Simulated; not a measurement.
## NaHoSe2: unfolded bands

It takes space group R-3m (No. 166, trigonal). The conventional cell has a = 4.099 Å, b = 4.099 Å, c = 20.778 Å, α = 90.00°, β = 90.00°, γ = 120.00°. Nearest to Ho lie 6 Se at 2.85 Å. Nearest to Se lie 3 Ho at 2.85 Å and 3 Na at 3.02 Å. Nearest to Na lie 6 Se at 3.02 Å. Farther neighbours and most contacts between anions are not listed.

```xyz
4
Lattice="2.0494 1.1832 6.9260 -2.0494 1.1832 6.9260 0.0000 -2.3664 6.9260" Properties=species:S:1:pos:R:3 pbc="T T T"
Ho    0.0000    0.0000    0.0000
Se    0.0000    0.0000    5.3321
Se    0.0000    0.0000   15.4460
Na    0.0000    0.0000   10.3891
```

```
method                                                                                                  : DFT, LDA+U, plane-wave PAW, default files, scalar-relativistic (and 1 further level or step)
program                                                                                                 : unnamed code
settings of one run                                                                                     : cutoff 420 eV, 8×8×8 k-mesh, Fermi-Dirac occupations, smearing width 0.02 eV, collinear spin, photon energies (21.2, 60, 1253.6, 1486.7, 5414.7) eV, gaussian fwhm 0.6 eV, lorentzian fwhm at zero 0.1 eV, lorentzian slope 0.08 eV per eV, sample temperature 300 K, light unpolarised, analyser angle 45 deg from the beam (unpolarised) or the polarisation (linear), emission gaussian fwhm 0.8 eV, DOS k mesh 10×10×10, DOS method tetrahedron, spectral half width 0.1 eV, supercell matrix ([-1, 2, 0], [0, 2, -1], [-1, 2, -1]), paw, starting moments 4 0 0 0 μB
cost                                                                                                    : 2 runs, 4.7 min in all on 4 threads of AMD EPYC 9R14 (Zen 4), shared host (the runs of this entry)
notes                                                                                                   : In doubt: a part-filled 4f shell, where there is one, can sit in one of many states, so energies may not be the lowest and differences between runs may mislead; derivatives with an open 4f shell can jump between states, which bears on forces and vibrations. The run is spin-polarised, with a total moment of 4.00 μB a cell (absolute 4.04). The program’s warnings: given moment on shells and stability check not made. Band theory can’t give the multiplets or the screened and unscreened peaks that open f shells show in photoemission, so the f part is a rough guide. Spin–orbit coupling is left out, which matters for the heavy atoms here. Semilocal Kohn–Sham gaps are too small.
least gap of the main run, on its meshes and path                                                       : 1.19 eV
valence top among the solved points                                                                     : 0.00 eV, weight 0.96 at (0.00, 0.00, 0.00) of the small cell's zone
conduction bottom among the solved points                                                               : 1.19 eV, weight 0.50 at (0.29, 0.79, 0.58) of the small cell's zone
weight of the stored levels near the edges (6 eV each way at most) held by levels of under half a state : 23 %, in 12.2 levels a point
strongest listed peak within 13 eV of the zero, at 1486.7 eV                                            : 8.0 eV binding, mostly Ho 4f
strongest listed peak within 13 eV of the zero, at 21.2 eV                                              : 1.6 eV binding, mostly Se 4p
Ho 4f centre of the filled part                                                                         : -6.97 eV (10.1 states an atom)
```

In NaHoSe2, 27 % of the unfolded weight of the stored levels near the edges (6 eV each way at most) lies in levels of weight 0.8 or more, which follow one band of the small cell, and 23 % in levels under 0.5; close or degenerate levels can share a band's weight without a visible splitting, and the cell has a gap of 1.19 eV. At 21.2 eV the valence spectrum has its highest listed peak within 10.1 eV at 1.6 eV (Se 4p).

[Logs are printed without paths, hosts, clocks, repeated set-up lines and the standing remarks that a program may print on its own settings, such as how far it seeks lower states.]

[Hosts, paths, dates, database ids (printed as entryN), source tags and the programs' standing remarks are cut or masked in the printed files.]

[Maps of the electrostatic potential energy from the program leave out the sawtooth potential of an applied field or a dipole correction, so their vacuum need not be flat; work functions include it.]
